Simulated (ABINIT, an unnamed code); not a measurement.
# Lattice dynamics of H (I4/mmm) in two programs, part 2 of 5

How does H (I4/mmm) vibrate, and is this structure a minimum?

ABINIT 10.8.3; DFT LDA, scalar-relativistic, plane waves, PseudoDojo norm-conserving pseudopotentials.

So far. Step 3 (Relaxing the cell and atoms): The volume changes by -34.9 % in this run and stands -34.9 % from the first cell. Step 4 (Self-consistent run for the response): The cell stands at -0.23 GPa: the relaxation ran with a smoothed cutoff, and the difference is a stress of the finite basis. The relaxed cell has a = 2.820, c = 3.855 Å (conventional setting).

### 6. Zone-centre response

The derivative of the wavefunctions by k comes first, since the response to a field is built on it; then the field and the displacements that symmetry doesn't supply are solved at q = 0.

It reads the wavefunctions written in step 4.

File dfpt_gamma.abi:

```
ndtset 2

# common to the responses
getwfk_filepath "gso_WFK"
kptopt 2
nqpt 1
qpt 0.0 0.0 0.0
asr 0
chneut 0

# d/dk
rfelfd1 2
rfdir1 1 1 1
iscf1 -3
tolwfr1 1.0d-20

# displacements, field
rfphon2 1
rfatpol2 1 2
rfdir2 1 1 1
rfelfd2 3
getddk2 1
tolvrs2 1.0d-10
prtwf2 0
prtpot2 1

# basis, mesh and filling
ecut 31.0
ngkpt 8 8 8
nshiftk 1
shiftk 0.0 0.0 0.0
istwfk *1
occopt 1
nband 1
nstep 100
diemac 9.0
prtebands 0
prtgsr 0
useylm 1

# cell and atoms
acell 3*1.0 Angstrom
rprim 
    -1.409912156 1.409912156 1.92764243
    1.409912156 -1.409912156 1.92764243
    1.409912156 1.409912156 -1.92764243
ntypat 1
znucl 1
natom 2
typat 1 1
xred 
    0.9001183123 0.9001183123 0.0
    0.0998816877 0.0998816877 0.0
pp_dirpath "./pseudo"
pseudos "H.upf"
```

Launch:

```bash
> OMP_NUM_THREADS=1 mpirun -n 2 abinit dfpt_gamma.abi > dfpt_gamma.log
```

Numbers of over 12 decimals in the logs are rounded to 6 here.

dfpt_gamma.abo, the main output file:

```text
[banners, grids, parts of the stress and lines that vanish by symmetry left out]
- input  file    -> dfpt_gamma.abi
- output file    -> dfpt_gamma.abo
- root for input  files -> dfpt_gammai
[...]
DATASET    1 : space group I4/m m m (#139); Bravais tI (body-center tetrag.)
[...]
nfft =       27000          nkpt =         260
[...]
DATASET    2 : space group I4/m m m (#139); Bravais tI (body-center tetrag.)
[...]
nfft =       27000          nkpt =         260
[...]
== DATASET  1 ==================================================================
[...]
cutoff_energies: {ecut:  31.0, pawecutdg:  -1.0, }
[...]
-  1.00000   1.00000  180309                  znucl, zion, pspdat
[...]
Perturbation : derivative vs k along direction   1
[...]
-ETOT  1  -4.270359     -4.270E+00 1.064E-01 0.000E+00
 ETOT  2  -4.272398     -2.039E-03 1.041E-05 0.000E+00
 ETOT  3  -4.272398     -2.376E-07 7.767E-09 0.000E+00
 ETOT  4  -4.272398     -6.712E-11 3.806E-12 0.000E+00
 ETOT  5  -4.272398     -9.770E-15 6.485E-16 0.000E+00
[...]
At SCF step    7   max residual=  9.72E-21 < tolwfr=  1.00E-20 =>converged.
[...]
Perturbation : derivative vs k along direction   2
[...]
-ETOT  1  -4.270359     -4.270E+00 1.064E-01 0.000E+00
[...]
At SCF step    7   max residual=  9.72E-21 < tolwfr=  1.00E-20 =>converged.
[...]
Perturbation : derivative vs k along direction   3
[...]
-ETOT  1  -5.565509     -5.566E+00 3.222E-02 0.000E+00
[...]
At SCF step    7   max residual=  9.52E-21 < tolwfr=  1.00E-20 =>converged.
[...]
1        1       1.2136031472   -0.0000000000
     1        2      -0.3230005967    0.0000000000
     1        3      -0.6088192294    0.0000000000
     2        1      -0.3230005967    0.0000000000
     2        2       1.2136031472   -0.0000000000
     2        3      -0.6088192294   -0.0000000000
     3        1      -0.6088192294    0.0000000000
     3        2      -0.6088192294   -0.0000000000
     3        3       2.2685352833   -0.0000000000
[...]
== DATASET  2 ==================================================================
[...]
cutoff_energies: {ecut:  31.0, pawecutdg:  -1.0, }
[...]
Perturbation : displacement of atom   1   along direction   1
[...]
-ETOT  1   4.368855     -2.795E+01 1.069E-01 7.154E+02
[...]
At SCF step    8       vres2   =  4.38E-11 < tolvrs=  1.00E-10 =>converged.
[...]
Perturbation : homogeneous electric field along direction   1
[...]
-ETOT  1  -17.144737224857     -1.714E+01 1.039E+00 1.429E+03
[...]
ETOT  7  -17.823692696214     -3.240E-12 2.903E-14 8.246E-10
 ETOT  8  -17.823692696214     -4.263E-14 4.429E-16 4.585E-12
 At SCF step    8       vres2   =  4.59E-12 < tolvrs=  1.00E-10 =>converged.
[...]
Dielectric tensor, in cartesian coordinates,
[...]
1    4   1    4         1.8728453578        -0.0000000000
   1    4   2    4         0.0000000000        -0.0000000000
   1    4   3    4        -0.0000000000        -0.0000000000
   2    4   1    4         0.0000000000        -0.0000000000
   2    4   2    4         1.8728453578        -0.0000000000
   2    4   3    4         0.0000000000        -0.0000000000
   3    4   1    4        -0.0000000000        -0.0000000000
   3    4   2    4         0.0000000000        -0.0000000000
   3    4   3    4         2.2797575277        -0.0000000000
  Effective charges, in cartesian coordinates,
[...]
1    1   1    4         0.0000796812         0.0000000000
   2    1   1    4         0.0000000000         0.0000000000
   3    1   1    4         0.0000000000         0.0000000000
   1    2   1    4         0.0000796812         0.0000000000
   2    2   1    4         0.0000000000         0.0000000000
[...]
Effective charges, in cartesian coordinates,
[...]
2    4   1    2         0.0000000000         0.0000000000
   3    4   1    2         0.0000000000         0.0000000000
   1    4   2    2         0.0000000000         0.0000000000
   2    4   2    2         0.0000796810         0.0000000000
   3    4   2    2        -0.0000000000         0.0000000000
   1    4   3    2         0.0000000000         0.0000000000
   2    4   3    2         0.0000000000         0.0000000000
   3    4   3    2         0.0000560232         0.0000000000
  Phonon wavevector (reduced coordinates) :  0.00000  0.00000  0.00000
 Phonon energies in Hartree :
[...]
Phonon frequencies in cm-1    :
- -2.920545E-01 -2.920541E-01  2.966649E-01  2.169669E+02  2.169669E+02
-  4.075366E+03
  Phonon at Gamma, with non-analyticity in the
[...]
Phonon energies in Hartree :
[...]
Phonon frequencies in cm-1    :
- -2.920545E-01 -2.523895E-01  2.966649E-01  2.169669E+02  2.169669E+02
-  4.075366E+03
  Phonon at Gamma, with non-analyticity in the
[...]
Phonon energies in Hartree :
[...]
Phonon frequencies in cm-1    :
- -2.920541E-01 -2.523900E-01  2.966649E-01  2.169669E+02  2.169669E+02
-  4.075366E+03
  Phonon at Gamma, with non-analyticity in the
[...]
Phonon energies in Hartree :
[...]
Phonon frequencies in cm-1    :
- -2.920545E-01 -2.920541E-01  3.110930E-01  2.169669E+02  2.169669E+02
-  4.075366E+03
[...]
fcart2     0.0000000000E+00  0.0000000000E+00  0.0000000000E+00
           strten2     0.0000000000E+00  0.0000000000E+00  0.0000000000E+00
================================================================================
```

Read from the output:

* miss of the charge sum rule: 1.59e-4 e
* largest acoustic frequency at the zone centre before the sum rule: 0.3 cm⁻¹
* highest optical zone-centre mode (no LO-TO term): 4075 cm⁻¹
* lowest optical zone-centre mode: 217.0 cm⁻¹
* mean high-frequency dielectric constant: 2.008

Born charge (rows field, columns displacement), before the sum rule (e), principal values of the symmetric part by kind of site:

| atom | atoms with these values | low | middle | high | mean |
| --- | --- | --- | --- | --- | --- |
| H1 | 2 | 0.0001 | 0.0001 | 0.0001 | 0.0001 |

In full for H1:

```
0.0001 0.0000 0.0000
0.0000 0.0001 0.0000
0.0000 0.0000 0.0001
```

High-frequency dielectric tensor:

```
1.87 0.00 0.00
0.00 1.87 0.00
0.00 0.00 2.28
```

The acoustic modes at Γ come out as far as 0.3 cm⁻¹ from zero, where they should vanish, a small numerical error; the Born charges miss their sum rule by 1.6e-4 e, which is good.

### 7. Linear response on the mesh

Linear response treats each wavevector of the 4×4×4 mesh in the unit cell; the first-order potentials are kept for the electron-phonon matrix elements.

File dfpt_q.abi:

```
ndtset 12

# wavevectors
qpt1 0.25 0.0 0.0
qpt2 0.5 0.0 0.0
qpt3 0.25 0.25 0.0
qpt4 0.5 0.25 0.0
qpt5 -0.25 0.25 0.0
qpt6 0.5 0.5 0.0
qpt7 0.25 0.25 0.25
qpt8 -0.25 0.25 0.25
qpt9 0.5 0.5 0.25
qpt10 -0.25 0.5 0.25
qpt11 -0.25 -0.25 0.25
qpt12 0.5 0.5 0.5

# displacements
getwfk_filepath "gso_WFK"
getwfq_filepath "gso_WFK"
kptopt 3
nqpt 1
rfphon 1
rfatpol 1 2
rfdir 1 1 1
tolvrs 1.0d-10
prtwf 0
prtpot 1

# basis, mesh and filling
ecut 31.0
ngkpt 8 8 8
nshiftk 1
shiftk 0.0 0.0 0.0
istwfk *1
occopt 1
nband 1
nstep 100
diemac 9.0
prtebands 0
prtgsr 0
useylm 1

# cell and atoms
acell 3*1.0 Angstrom
rprim 
    -1.409912156 1.409912156 1.92764243
    1.409912156 -1.409912156 1.92764243
    1.409912156 1.409912156 -1.92764243
ntypat 1
znucl 1
natom 2
typat 1 1
xred 
    0.9001183123 0.9001183123 0.0
    0.0998816877 0.0998816877 0.0
pp_dirpath "./pseudo"
pseudos "H.upf"
```

Launch:

```bash
> OMP_NUM_THREADS=1 mpirun -n 2 abinit dfpt_q.abi > dfpt_q.log
```

dfpt_q.abo, the main output file:

```text
[banners, grids, parts of the stress and lines that vanish by symmetry left out]
- input  file    -> dfpt_q.abi
- output file    -> dfpt_q.abo
- root for input  files -> dfpt_qi
[...]
DATASET    1 : space group I4/m m m (#139); Bravais tI (body-center tetrag.)
[...]
nfft =       27000          nkpt =         512
[...]
DATASET    2 : space group I4/m m m (#139); Bravais tI (body-center tetrag.)
[...]
nfft =       27000          nkpt =         512
[...]
DATASET    3 : space group I4/m m m (#139); Bravais tI (body-center tetrag.)
[...]
nfft =       27000          nkpt =         512
[...]
DATASET    4 : space group I4/m m m (#139); Bravais tI (body-center tetrag.)
[...]
nfft =       27000          nkpt =         512
[...]
DATASET   11 : space group I4/m m m (#139); Bravais tI (body-center tetrag.)
[...]
nfft =       27000          nkpt =         512
[...]
DATASET   12 : space group I4/m m m (#139); Bravais tI (body-center tetrag.)
[...]
nfft =       27000          nkpt =         512
[...]
== DATASET  1 ==================================================================
[...]
cutoff_energies: {ecut:  31.0, pawecutdg:  -1.0, }
[...]
Perturbation : displacement of atom   1   along direction   1
[...]
-ETOT  1   4.493713     -3.000E+01 1.223E-01 2.480E+03
 ETOT  2   4.283848     -2.099E-01 1.179E-03 1.969E+02
 ETOT  3   4.280574     -3.273E-03 1.229E-05 5.914E+01
 ETOT  4   4.279695     -8.797E-04 5.569E-06 8.032E+00
 ETOT  5   4.279550     -1.449E-04 2.092E-06 1.274E-02
[...]
At SCF step   12       vres2   =  2.37E-11 < tolvrs=  1.00E-10 =>converged.
[...]
Perturbation : displacement of atom   1   along direction   2
[...]
-ETOT  1   4.452868     -2.793E+01 1.126E-01 3.004E+03
[...]
At SCF step   12       vres2   =  1.32E-11 < tolvrs=  1.00E-10 =>converged.
[...]
Phonon wavevector (reduced coordinates) :  0.25000  0.00000  0.00000
 Phonon energies in Hartree :
[...]
Phonon frequencies in cm-1    :
-  1.360943E+02  1.376642E+02  1.639559E+02  2.414344E+02  2.591236E+02
-  4.088297E+03
[...]
== DATASET  2 ==================================================================
[...]
cutoff_energies: {ecut:  31.0, pawecutdg:  -1.0, }
[...]
Perturbation : displacement of atom   1   along direction   1
[...]
-ETOT  1   4.592207     -2.982E+01 1.126E-01 2.118E+03
[...]
At SCF step   10       vres2   =  3.73E-12 < tolvrs=  1.00E-10 =>converged.
[...]
Perturbation : displacement of atom   1   along direction   2
[...]
-ETOT  1   4.509400     -2.795E+01 1.057E-01 2.059E+03
[...]
At SCF step   10       vres2   =  2.70E-11 < tolvrs=  1.00E-10 =>converged.
[...]
Phonon wavevector (reduced coordinates) :  0.50000  0.00000  0.00000
 Phonon energies in Hartree :
[...]
Phonon frequencies in cm-1    :
-  8.246004E+01  1.919923E+02  1.926197E+02  2.824270E+02  3.329524E+02
-  4.100150E+03
[...]
== DATASET  3 ==================================================================
[...]
cutoff_energies: {ecut:  31.0, pawecutdg:  -1.0, }
[...]
Perturbation : displacement of atom   1   along direction   1
[...]
-ETOT  1   4.543520     -2.880E+01 1.232E-01 2.093E+03
[...]
Perturbation : displacement of atom   1   along direction   3
[...]
-ETOT  1   4.513994     -2.795E+01 1.076E-01 2.217E+03
[...]
Phonon wavevector (reduced coordinates) :  0.25000  0.25000  0.00000
 Phonon energies in Hartree :
[...]
Phonon frequencies in cm-1    :
-  1.416980E+02  1.857634E+02  2.119416E+02  2.445007E+02  3.003926E+02
-  4.101072E+03
[...]
== DATASET  4 ==================================================================
[...]
cutoff_energies: {ecut:  31.0, pawecutdg:  -1.0, }
[...]
Perturbation : displacement of atom   1   along direction   1
[...]
-ETOT  1   4.576960     -2.957E+01 1.149E-01 2.144E+03
[...]
Perturbation : displacement of atom   1   along direction   2
[...]
-ETOT  1   4.541255     -2.858E+01 1.178E-01 2.133E+03
[...]
Perturbation : displacement of atom   1   along direction   3
[...]
-ETOT  1   4.544930     -2.809E+01 1.129E-01 1.983E+03
[...]
Phonon wavevector (reduced coordinates) :  0.50000  0.25000  0.00000
 Phonon energies in Hartree :
[...]
Phonon frequencies in cm-1    :
- -8.540857E+01  2.251811E+02  2.457421E+02  2.672535E+02  3.149704E+02
-  4.100333E+03
[...]
== DATASET  5 ==================================================================
[...]
Perturbation : displacement of atom   1   along direction   1
[...]
-ETOT  1   4.486646     -2.943E+01 1.243E-01 2.846E+03
[...]
Perturbation : displacement of atom   1   along direction   3
[...]
-ETOT  1   4.485457     -2.808E+01 1.122E-01 2.446E+03
[...]
Phonon wavevector (reduced coordinates) : -0.25000  0.25000  0.00000
 Phonon energies in Hartree :
[...]
Phonon frequencies in cm-1    :
-  3.495076E+01  1.873072E+02  2.015521E+02  2.363944E+02  2.727177E+02
-  4.087891E+03
[...]
== DATASET  6 ==================================================================
[...]
Perturbation : displacement of atom   1   along direction   1
[...]
-ETOT  1   4.573377     -2.920E+01 1.194E-01 2.146E+03
[...]
Perturbation : displacement of atom   1   along direction   3
[...]
-ETOT  1   4.580269     -2.824E+01 1.137E-01 1.874E+03
[...]
Phonon wavevector (reduced coordinates) :  0.50000  0.50000  0.00000
 Phonon energies in Hartree :
[...]
Phonon frequencies in cm-1    :
- -2.046748E+02  2.570723E+02  2.700661E+02  3.206317E+02  3.280844E+02
-  4.100431E+03
[...]
== DATASET  7 ==================================================================
[...]
Perturbation : displacement of atom   1   along direction   1
[...]
-ETOT  1   4.569867     -2.877E+01 1.165E-01 1.955E+03
[...]
Phonon wavevector (reduced coordinates) :  0.25000  0.25000  0.25000
 Phonon energies in Hartree :
[...]
Phonon frequencies in cm-1    :
-  1.807899E+02  1.807899E+02  2.575174E+02  2.896867E+02  2.896867E+02
-  4.099465E+03
[...]
== DATASET  8 ==================================================================
[...]
Perturbation : displacement of atom   1   along direction   1
[...]
-ETOT  1   4.545487     -2.880E+01 1.169E-01 2.149E+03
[...]
Phonon wavevector (reduced coordinates) : -0.25000  0.25000  0.25000
 Phonon energies in Hartree :
[...]
Phonon frequencies in cm-1    :
-  6.419716E+01  1.667199E+02  1.862074E+02  2.629803E+02  2.945751E+02
-  4.101605E+03
[...]
== DATASET  9 ==================================================================
[...]
Perturbation : displacement of atom   1   along direction   1
[...]
-ETOT  1   4.602902     -2.904E+01 1.043E-01 1.981E+03
[...]
Perturbation : displacement of atom   1   along direction   3
[...]
-ETOT  1   4.608441     -2.868E+01 1.138E-01 1.889E+03
[...]
Phonon wavevector (reduced coordinates) :  0.50000  0.50000  0.25000
 Phonon energies in Hartree :
[...]
Phonon frequencies in cm-1    :
- -1.970681E+02  1.778506E+02  2.555322E+02  2.977941E+02  3.078843E+02
-  4.115931E+03
[...]
== DATASET 10 ==================================================================
[...]
Perturbation : displacement of atom   1   along direction   1
[...]
-ETOT  1   4.574140     -2.851E+01 1.145E-01 1.967E+03
[...]
Perturbation : displacement of atom   1   along direction   2
[...]
-ETOT  1   4.620813     -2.944E+01 1.088E-01 2.092E+03
[...]
Phonon wavevector (reduced coordinates) : -0.25000  0.50000  0.25000
 Phonon energies in Hartree :
[...]
Phonon frequencies in cm-1    :
- -1.207159E+02  8.754548E+01  2.332907E+02  2.530961E+02  3.244066E+02
-  4.117059E+03
[...]
== DATASET 11 ==================================================================
[...]
cutoff_energies: {ecut:  31.0, pawecutdg:  -1.0, }
[...]
Perturbation : displacement of atom   1   along direction   1
[...]
-ETOT  1   4.532048     -2.927E+01 1.144E-01 2.591E+03
[...]
At SCF step   12       vres2   =  5.94E-13 < tolvrs=  1.00E-10 =>converged.
[...]
Phonon wavevector (reduced coordinates) : -0.25000 -0.25000  0.25000
 Phonon energies in Hartree :
[...]
Phonon frequencies in cm-1    :
-  8.973925E+01  8.973925E+01  1.958713E+02  1.958713E+02  2.517198E+02
-  4.105569E+03
[...]
== DATASET 12 ==================================================================
[...]
cutoff_energies: {ecut:  31.0, pawecutdg:  -1.0, }
[...]
Perturbation : displacement of atom   1   along direction   1
[...]
-ETOT  1   4.644782     -2.902E+01 1.092E-01 1.930E+03
[...]
ETOT  9   4.363157     -1.315E-12 1.177E-14 1.053E-09
 ETOT 10   4.363157     -5.151E-13 3.493E-16 1.879E-12
 At SCF step   10       vres2   =  1.88E-12 < tolvrs=  1.00E-10 =>converged.
[...]
Phonon wavevector (reduced coordinates) :  0.50000  0.50000  0.50000
 Phonon energies in Hartree :
[...]
Phonon frequencies in cm-1    :
- -1.893853E+02 -1.893853E+02  2.701181E+02  2.701181E+02  3.417918E+02
-  4.133298E+03
[...]
fcart4     0.0000000000E+00  0.0000000000E+00  0.0000000000E+00
            fcart5     0.0000000000
================================================================================
```

This step gave:

| Quantity | Value |
| --- | --- |
| lowest mode on the q mesh (acoustic ones at the zone centre apart) | -204.7 cm⁻¹ |

Frequencies (cm⁻¹) before the sum rule at the irreducible wavevectors but Γ, which is solved apart; negative means imaginary. Frequencies by wavevector:

| q (fractions) | star | mode 1 | mode 2 | mode 3 | mode 4 | mode 5 | mode 6 |
| --- | --- | --- | --- | --- | --- | --- | --- |
| 0.25 0 0 | 8 | 136.1 | 137.7 | 164 | 241.4 | 259.1 | 4088 |
| 0.5 0 0 | 4 | 82.46 | 192 | 192.6 | 282.4 | 332.9 | 4100 |
| 0.25 0.25 0 | 8 | 141.7 | 185.8 | 211.9 | 244.5 | 300.4 | 4101 |
| 0.5 0.25 0 | 16 | -85.41 | 225.2 | 245.7 | 267.2 | 315 | 4100 |
| -0.25 0.25 0 | 4 | 34.95 | 187.3 | 201.6 | 236.4 | 272.7 | 4088 |
| 0.5 0.5 0 | 2 | -204.7 | 257.1 | 270.1 | 320.6 | 328.1 | 4100 |
| 0.25 0.25 0.25 | 2 | 180.8 | 180.8 | 257.5 | 289.7 | 289.7 | 4099 |
| -0.25 0.25 0.25 | 4 | 64.2 | 166.7 | 186.2 | 263 | 294.6 | 4102 |
| 0.5 0.5 0.25 | 4 | -197.1 | 177.8 | 255.5 | 297.8 | 307.9 | 4116 |
| -0.25 0.5 0.25 | 8 | -120.7 | 87.55 | 233.3 | 253.1 | 324.4 | 4117 |
| -0.25 -0.25 0.25 | 2 | 89.74 | 89.74 | 195.9 | 195.9 | 251.7 | 4106 |
| 0.5 0.5 0.5 | 1 | -189.4 | -189.4 | 270.1 | 270.1 | 341.8 | 4133 |

(Part 2 of 5 ends here.)

[Host names and launcher messages were left out of these logs when they were recorded.]

[Logs are printed without paths, hosts, clocks, repeated set-up lines and the standing remarks that a program may print on its own settings, such as how far it seeks lower states.]

[Hosts, paths, dates, database ids (printed as entryN), source tags and the programs' standing remarks are cut or masked in the printed files.]
